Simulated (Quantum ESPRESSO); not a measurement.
# Bands by layer and vacuum level of the (100) face of bcc Ba (6-atom slab), part 7 of 7

Aim: the bands that angle-resolved photoemission would see on the (100) face of bcc Ba (6-atom slab), and the vacuum level. Spin–orbit coupling is left out of the bands unless a step names it.

Quantum ESPRESSO 7.5; DFT, PBEsol, plane waves, ultrasoft GBRV pseudopotentials, scalar-relativistic.

So far, work function, upper face (eV): step 5 (planar potential and vacuum level) 2.41; step 9 (occupations gauss, smearing width 0.1 eV) 2.42.

### 10. Projected DOS and spectra: smearing = "gauss" and degauss = 0.00735

Level of this step: DFT, PBEsol, plane waves, ultrasoft GBRV pseudopotentials, scalar-relativistic; changed: smearing = "gauss", degauss = 0.00735 (Quantum ESPRESSO).

projwfc.x splits the states by atom and shell, which the spectra need, since each shell has its own cross section.

File projwfc.in:

```
&projwfc
  prefix = 'pes'
  outdir = './tmp'
  filpdos = 'pes'
  ngauss = 0
  degauss = 0.01102
  DeltaE = 0.05
  Emin = -28.03
  Emax = 13.97
/
```

Launch:

```console
> OMP_NUM_THREADS=1 mpirun -n 4 projwfc.x -in projwfc.in > projwfc.out
```

What it wrote:

```text
[banner, memory and clock lines left out]
Program PROJWFC v.7.5 starts

          URL

     ./tmp/pes.save/

     IMPORTANT: XC functional enforced from input :
     Exchange-correlation= PBESOL
                           (   1   4  10   8   0   0   0)
     Any further DFT definition will be discarded
     Please, verify this is what you really want

     negative rho (up, down):  5.377E-01 0.000E+00

     Gaussian broadening (read from input): ngauss,degauss=   0    0.011020

     Calling projwave ....
     one sub-group per band group will be used

     linear algebra parallelized on   4 procs

  Problem Sizes
  natomwfc =           78
  nx       =           39
  nbnd     =           51
  nkstot   =           15
  npwx     =         5249
  nkb      =          150

     Atomic states used for projection
     (read from pseudopotential files):

     state #   1: atom   1 (Ba ), wfc  1 (l=0 m= 1)
     state #   2: atom   1 (Ba ), wfc  2 (l=1 m= 1)
     state #   3: atom   1 (Ba ), wfc  2 (l=1 m= 2)
     state #   4: atom   1 (Ba ), wfc  2 (l=1 m= 3)
     state #   5: atom   1 (Ba ), wfc  3 (l=2 m= 1)
     state #   6: atom   1 (Ba ), wfc  3 (l=2 m= 2)
     state #   7: atom   1 (Ba ), wfc  3 (l=2 m= 3)
     state #   8: atom   1 (Ba ), wfc  3 (l=2 m= 4)
     state #   9: atom   1 (Ba ), wfc  3 (l=2 m= 5)
     state #  10: atom   1 (Ba ), wfc  4 (l=0 m= 1)
     state #  11: atom   1 (Ba ), wfc  5 (l=1 m= 1)
     state #  12: atom   1 (Ba ), wfc  5 (l=1 m= 2)
     state #  13: atom   1 (Ba ), wfc  5 (l=1 m= 3)
     state #  14: atom   2 (Ba ), wfc  1 (l=0 m= 1)
     state #  15: atom   2 (Ba ), wfc  2 (l=1 m= 1)
     state #  16: atom   2 (Ba ), wfc  2 (l=1 m= 2)
[...]
state #  71: atom   6 (Ba ), wfc  3 (l=2 m= 2)
     state #  72: atom   6 (Ba ), wfc  3 (l=2 m= 3)
     state #  73: atom   6 (Ba ), wfc  3 (l=2 m= 4)
     state #  74: atom   6 (Ba ), wfc  3 (l=2 m= 5)
     state #  75: atom   6 (Ba ), wfc  4 (l=0 m= 1)
     state #  76: atom   6 (Ba ), wfc  5 (l=1 m= 1)
     state #  77: atom   6 (Ba ), wfc  5 (l=1 m= 2)
     state #  78: atom   6 (Ba ), wfc  5 (l=1 m= 3)

 k =   0.0000000000  0.0000000000  0.0000000000
==== e(   1) =   -27.48544 eV ====
     psi = 0.459*[#   1]+0.459*[#  66]+0.027*[#  24]+0.027*[#  63]+0.008*[#  23]
          +0.008*[#  62]+0.003*[#  37]+0.003*[#  50]
    |psi|^2 = 1.000
==== e(   2) =   -27.48544 eV ====
     psi = 0.461*[#   1]+0.461*[#  66]+0.025*[#  24]+0.025*[#  63]+0.009*[#  23]
          +0.009*[#  62]+0.002*[#  36]+0.002*[#  49]
    |psi|^2 = 1.000
==== e(   3) =   -26.73872 eV ====
     psi = 0.341*[#  27]+0.341*[#  40]+0.101*[#  14]+0.101*[#  53]+0.026*[#  24]
          +0.026*[#  63]+0.009*[#  11]+0.009*[#  76]+0.007*[#  10]+0.007*[#  23]
          +0.007*[#  62]+0.007*[#  75]+0.005*[#  36]+0.005*[#  37]+0.005*[#  49]
          +0.005*[#  50]
    |psi|^2 = 1.000
==== e(   4) =   -26.71025 eV ====
     psi = 0.228*[#  27]+0.228*[#  40]+0.195*[#  14]+0.195*[#  53]+0.052*[#  37]
          +0.052*[#  50]+0.010*[#  11]+0.010*[#  76]+0.006*[#  10]+0.006*[#  75]
          +0.006*[#  24]+0.006*[#  63]+0.003*[#  36]+0.003*[#  49]
    |psi|^2 = 1.000
==== e(   5) =   -26.66451 eV ====
     psi = 0.344*[#  14]+0.344*[#  53]+0.090*[#  27]+0.090*[#  40]+0.027*[#  37]
          +0.027*[#  50]+0.010*[#  23]+0.010*[#  62]+0.010*[#  36]+0.010*[#  49]
          +0.009*[#  11]+0.009*[#  76]+0.005*[#  24]+0.005*[#  63]+0.004*[#  10]
          +0.004*[#  75]
    |psi|^2 = 1.000
==== e(   6) =   -26.65478 eV ====
     psi = 0.237*[#  14]+0.237*[#  53]+0.213*[#  27]+0.213*[#  40]+0.023*[#  36]
          +0.023*[#  49]+0.011*[#  23]+0.011*[#  62]+0.007*[#  24]+0.007*[#  63]
          +0.005*[#  11]+0.005*[#  76]+0.003*[#  10]+0.003*[#  75]+0.001*[#  37]
          +0.001*[#  50]
    |psi|^2 = 1.000
==== e(   7) =   -12.66227 eV ====
     psi = 0.485*[#   2]+0.485*[#  67]+0.005*[#  15]+0.005*[#  54]+0.004*[#  23]
          +0.004*[#  62]+0.002*[#  37]+0.002*[#  50]+0.001*[#  18]+0.001*[#  57]

    |psi|^2 = 1.000
==== e(   8) =   -12.66164 eV ====
     psi = 0.486*[#   2]+0.486*[#  67]+0.005*[#  15]+0.005*[#  54]+0.004*[#  23]
          +0.004*[#  62]+0.001*[#  37]+0.001*[#  50]+0.001*[#  18]+0.001*[#  31]
          +0.001*[#  44]+0.001*[#  57]
    |psi|^2 = 1.000
==== e(   9) =   -12.55956 eV ====
     psi = 0.239*[#   3]+0.239*[#   4]+0.239*[#  68]+0.239*[#  69]+0.006*[#  12]
          +0.006*[#  13]+0.006*[#  77]+0.006*[#  78]+0.004*[#  16]+0.004*[#  17]
          +0.004*[#  55]+0.004*[#  56]
    |psi|^2 = 1.000
==== e(  10) =   -12.55956 eV ====
     psi = 0.239*[#   3]+0.239*[#   4]+0.239*[#  68]+0.239*[#  69]+0.006*[#  12]
          +0.006*[#  13]+0.006*[#  77]+0.006*[#  78]+0.004*[#  16]+0.004*[#  17]
          +0.004*[#  55]+0.004*[#  56]
    |psi|^2 = 1.000
==== e(  11) =   -12.55947 eV ====
     psi = 0.239*[#   3]+0.239*[#   4]+0.239*[#  68]+0.239*[#  69]+0.006*[#  12]
          +0.006*[#  13]+0.006*[#  77]+0.006*[#  78]+0.004*[#  16]+0.004*[#  17]
          +0.004*[#  55]+0.004*[#  56]
    |psi|^2 = 1.000
==== e(  12) =   -12.55947 eV ====
     psi = 0.239*[#   3]+0.239*[#   4]+0.239*[#  68]+0.239*[#  69]+0.006*[#  12]
          +0.006*[#  13]+0.006*[#  77]+0.006*[#  78]+0.004*[#  16]+0.004*[#  17]
          +0.004*[#  55]+0.004*[#  56]
    |psi|^2 = 1.000
==== e(  13) =   -11.99909 eV ====
     psi = 0.181*[#  29]+0.181*[#  30]+0.181*[#  42]+0.181*[#  43]+0.064*[#  16]
          +0.064*[#  17]+0.064*[#  55]+0.064*[#  56]+0.001*[#  19]+0.001*[#  20]
          +0.001*[#  58]+0.001*[#  59]+0.001*[#   3]+0.001*[#   4]+0.001*[#  68]
          +0.001*[#  69]
    |psi|^2 = 1.000
==== e(  14) =   -11.99909 eV ====
     psi = 0.181*[#  29]+0.181*[#  30]+0.181*[#  42]+0.181*[#  43]+0.064*[#  16]
          +0.064*[#  17]+0.064*[#  55]+0.064*[#  56]+0.001*[#  19]+0.001*[#  20]
[...]
+0.001*[#  69]
    |psi|^2 = 1.000
==== e(  15) =   -11.98049 eV ====
     psi = 0.371*[#  28]+0.371*[#  41]+0.118*[#  15]+0.118*[#  54]+0.004*[#  18]
[...]
|psi|^2 = 1.000
==== e(  16) =   -11.97385 eV ====
     psi = 0.324*[#  15]+0.324*[#  54]+0.154*[#  28]+0.154*[#  41]+0.006*[#  36]
[...]
+0.002*[#  70]+0.001*[#  24]+0.001*[#  63]
    |psi|^2 = 1.000
[...]
+0.001*[#  13]+0.001*[#  77]+0.001*[#  78]
[...]
+0.001*[#  13]+0.001*[#  77]+0.001*[#  78]
[...]
+0.002*[#  11]+0.002*[#  76]+0.001*[#  37]+0.001*[#  50]
[...]
+0.001*[#  32]+0.001*[#  33]+0.001*[#  45]+0.001*[#  46]
[...]
+0.001*[#  32]+0.001*[#  33]+0.001*[#  45]+0.001*[#  46]
[...]
+0.003*[#  76]
[...]
+0.005*[#  65]
[...]
+0.005*[#  65]
[...]
+0.003*[#  66]+0.001*[#   2]+0.001*[#  67]
[...]
+0.002*[#  76]
[...]
+0.007*[#  23]+0.007*[#  62]+0.003*[#  28]+0.003*[#  41]
[...]
+0.071*[#  73]
[...]
+0.003*[#   2]+0.003*[#  67]
[...]
+0.057*[#  47]
[...]
+0.019*[#  60]
[...]
+0.003*[#  62]+0.001*[#  15]+0.001*[#  54]
[...]
+0.067*[#  60]
[...]
+0.001*[#  78]
[...]
+0.001*[#  78]
[...]
+0.070*[#  74]
[...]
+0.019*[#  71]+0.019*[#  72]
[...]
+0.019*[#  71]+0.019*[#  72]
[...]
+0.001*[#  16]+0.001*[#  17]+0.001*[#  55]+0.001*[#  56]
[...]
+0.001*[#  16]+0.001*[#  17]+0.001*[#  55]+0.001*[#  56]
[...]
+0.002*[#  12]+0.002*[#  13]+0.002*[#  77]+0.002*[#  78]
[...]
+0.002*[#  12]+0.002*[#  13]+0.002*[#  77]+0.002*[#  78]
[...]
k =   0.0000000000  0.1250000000  0.0000000000
[...]
+0.001*[#  36]+0.001*[#  49]
[...]
+0.002*[#  64]+0.002*[#  65]
[...]
+0.003*[#  64]+0.003*[#  65]+0.002*[#  36]+0.002*[#  49]
[...]
+0.001*[#  77]+0.001*[#  78]
[...]
+0.003*[#  62]+0.003*[#  37]+0.003*[#  50]+0.001*[#  18]
[...]
+0.003*[#  62]+0.001*[#  37]+0.001*[#  50]
[...]
+0.003*[#  55]+0.003*[#  56]
[...]
+0.003*[#  55]+0.003*[#  56]
[...]
+0.001*[#  10]+0.001*[#  37]+0.001*[#  50]+0.001*[#  75]
[...]
+0.001*[#  68]+0.001*[#  69]
[...]
+0.001*[#  78]+0.001*[#   5]+0.001*[#  70]
[...]
+0.001*[#  32]+0.001*[#  33]+0.001*[#  45]+0.001*[#  46]
[...]
+0.001*[#  13]+0.001*[#  77]+0.001*[#  78]
[...]
+0.001*[#  32]+0.001*[#  33]+0.001*[#  45]+0.001*[#  46]
[...]
+0.001*[#  32]+0.001*[#  33]+0.001*[#  45]+0.001*[#  46]
[...]
+0.001*[#  51]+0.001*[#  52]
[...]
+0.003*[#  65]+0.001*[#  12]+0.001*[#  13]
[...]
+0.001*[#  49]+0.001*[#  62]+0.001*[#   2]+0.001*[#  67]
[...]
+0.001*[#  13]+0.001*[#  77]+0.001*[#  78]
[...]
+0.002*[#  72]+0.001*[#  10]+0.001*[#  75]
[...]
+0.017*[#  59]+0.005*[#   9]+0.005*[#  74]
[...]
+0.009*[#  46]+0.002*[#   9]+0.002*[#  74]
[...]
+0.002*[#  65]+0.001*[#  18]+0.001*[#  57]
[...]
+0.001*[#  57]+0.001*[#  76]
[...]
k =   0.0000000000  0.2500000000  0.0000000000
[...]
k =   0.0000000000  0.3750000000  0.0000000000
[...]
+0.001*[#  67]
[...]
+0.002*[#  19]+0.002*[#  20]+0.002*[#  58]+0.002*[#  59]
[...]
+0.001*[#  55]+0.001*[#  56]
[...]
+0.001*[#  78]
[...]
+0.018*[#  62]+0.012*[#  10]+0.012*[#  7
[... cut ...]
0]+0.005*[#  75]+0.004*[#  32]+0.004*[#  33]+0.004*[#  45]
[...]
+0.002*[#  54]+0.001*[#  37]+0.001*[#  50]
[...]
+0.001*[#  17]+0.001*[#  55]+0.001*[#  56]
[...]
+0.001*[#  17]+0.001*[#  55]+0.001*[#  56]
[...]
+0.001*[#  36]+0.001*[#  49]
[...]
+0.001*[#  36]+0.001*[#  49]
[...]
+0.002*[#   5]+0.002*[#  70]+0.001*[#  18]+0.001*[#  57]
[...]
+0.002*[#   5]+0.002*[#  70]+0.001*[#  18]+0.001*[#  57]
[...]
+0.001*[#   5]
[...]
+0.001*[#   5]
[...]
+0.002*[#  77]+0.002*[#  78]+0.001*[#  28]+0.001*[#  41]
[...]
+0.002*[#  77]+0.002*[#  78]+0.001*[#  28]+0.001*[#  41]
[...]
+0.003*[#  77]+0.003*[#  78]+0.002*[#  24]+0.002*[#  63]
[...]
+0.003*[#  77]+0.003*[#  78]+0.002*[#  24]+0.002*[#  63]
[...]
+0.001*[#  39]+0.001*[#  51]+0.001*[#  52]
[...]
k =   0.3750000000  0.3750000000  0.0000000000
[...]
+0.002*[#  78]
[...]
+0.002*[#  78]
[...]
+0.002*[#  11]+0.002*[#  76]
[...]
+0.002*[#  76]
[...]
+0.001*[#  11]+0.001*[#  76]
[...]
+0.001*[#  11]+0.001*[#  76]
[...]
+0.002*[#  59]+0.001*[#   8]+0.001*[#  73]
    |psi|^2 = 1.000
==== e(  10) =   -12.62573 eV ====
     psi = 0.236*[#   3]+0.236*[#   4]+0.236*[#  68]+0.236*[#  69]+0.005*[#  16]
[...]
+0.002*[#  59]+0.001*[#   8]+0.001*[#  73]
    |psi|^2 = 1.000
==== e(  11) =   -12.62136 eV ====
     psi = 0.218*[#   3]+0.218*[#   4]+0.218*[#  68]+0.218*[#  69]+0.045*[#   2]
[...]
+0.001*[#  10]+0.001*[#  75]
    |psi|^2 = 1.000
==== e(  12) =   -12.62136 eV ====
     psi = 0.218*[#   3]+0.218*[#   4]+0.218*[#  68]+0.218*[#  69]+0.043*[#   2]
[...]
+0.001*[#  10]+0.001*[#  75]
    |psi|^2 = 1.000
==== e(  13) =   -12.11863 eV ====
     psi = 0.169*[#  29]+0.169*[#  30]+0.169*[#  42]+0.169*[#  43]+0.060*[#  16]
[...]
+0.002*[#  47]
    |psi|^2 = 1.000
==== e(  14) =   -12.09980 eV ====
     psi = 0.166*[#  29]+0.166*[#  30]+0.166*[#  42]+0.166*[#  43]+0.048*[#  15]
[...]
+0.001*[#  59]+0.001*[#  23]+0.001*[#  62]
    |psi|^2 = 1.000
==== e(  15) =   -12.04738 eV ====
     psi = 0.098*[#  28]+0.098*[#  41]+0.083*[#  15]+0.083*[#  54]+0.075*[#  29]
[...]
+0.001*[#  51]+0.001*[#  52]+0.001*[#  63]
    |psi|^2 = 1.000
==== e(  16) =   -11.98721 eV ====
     psi = 0.134*[#  16]+0.134*[#  17]+0.134*[#  55]+0.134*[#  56]+0.099*[#  29]
          +0.099*[#  30]+0.099*[#  42]+0.099*[#  43]+0.005*[#   3]+0.005*[#   4]
          +0.005*[#  68]+0.005*[#  69]+0.005*[#  32]+0.005*[#  33]+0.005*[#  45]
          +0.005*[#  46]+0.002*[#  12]+0.002*[#  13]+0.002*[#  25]+0.002*[#  26]
          +0.002*[#  64]+0.002*[#  65]+0.002*[#  77]+0.002*[#  78]+0.001*[#   6]
          +0.001*[#   7]+0.001*[#  19]+0.001*[#  20]+0.001*[#  58]+0.001*[#  59]
          +0.001*[#  71]+0.001*[#  72]+0.001*[#  21]+0.001*[#  60]
    |psi|^2 = 1.000
==== e(  17) =   -11.93679 eV ====
     psi = 0.279*[#  28]+0.279*[#  41]+0.072*[#  16]+0.072*[#  17]+0.072*[#  55]
          +0.072*[#  56]+0.042*[#  15]+0.042*[#  54]+0.006*[#  35]+0.006*[#  48]
          +0.005*[#  11]+0.005*[#  76]+0.004*[#   2]+0.004*[#  67]+0.002*[#   3]
          +0.002*[#   4]+0.003*[#  22]+0.003*[#  61]+0.002*[#  68]+0.002*[#  69]
```

Run time: 3 s. Hardware: 4 MPI ranks of Arm Neoverse V1, shared host; 12 s of CPU time.

Numbers from this step:

| Quantity | Value |
| --- | --- |
| DOS at the Fermi level | 7.343 states/eV/cell |

Side by side:

| quantity | this run | base run | difference |
| --- | --- | --- | --- |
| DOS at the Fermi level (states/eV/cell) | 7.3425 | 7.2035 | 0.139 |

### 11. Results

| Item | Value |
| --- | --- |
| work function | 2.41 eV |
| states held at the top | -0.69 eV at X (49 % on each face); 0.74 eV at Γ (44 % on each face); 0.81 eV at Γ (44 % on each face); 1.62 eV at M (48 % on each face) |
| Ba 5d centre of the filled part above −10 eV, from the plotted curve, layer 3 | -0.44 eV |
| Ba 5d centre of the filled part above −10 eV, from the plotted curve, middle | -0.44 eV |

The Fermi level of the (100) face of bcc Ba (6-atom slab) lies 2.41 eV below the vacuum. 5 levels of weight over 0.3 between −3.0 and 2.8 eV at the labelled points keep to the outer layers (over 36 % in the top region, under 6 % in the middle), as surface states do (in so thin a slab a quantum-well level with a node in the middle can look the same); of these the nearest to the zero is at -0.69 eV (X). At 21.2 eV the valence spectrum has its highest listed peak within 10.8 eV at 0.4 eV (Ba 5d). At 1486.7 eV the valence spectrum has its highest listed peak within 13 eV at 0.4 eV (Ba 5d), and the deeper Ba 5p line at 14.1 eV is higher still (without the spin–orbit splitting that a measurement shows). The shell named is the one with most of the intensity, cross sections included, not always the one with most states there. In the main run, from 1486.7 eV towards hard X-rays the Ba 5s share grows by 11 points, as its cross section falls more slowly with photon energy than those of the shells it gains on. Small or evenly spaced maxima in the DOS and spectra can be ripples of the k-mesh or the slab's few quantum-well levels. Spin–orbit coupling is left out, which matters for the heavy atoms here. The slab's own atoms span 11.9 Å, so bulk bands appear as a few quantum-well levels, and states of the two faces can mix.

[Logs are printed without paths, hosts, clocks, repeated set-up lines and the standing remarks that a program may print on its own settings, such as how far it seeks lower states.]

[Hosts, paths, dates, database ids (printed as entryN), source tags and the programs' standing remarks are cut or masked in the printed files.]

[Maps of the electrostatic potential energy from the unnamed code leave out the sawtooth potential of an applied field or a dipole correction, so their vacuum need not be flat; work functions include it.]
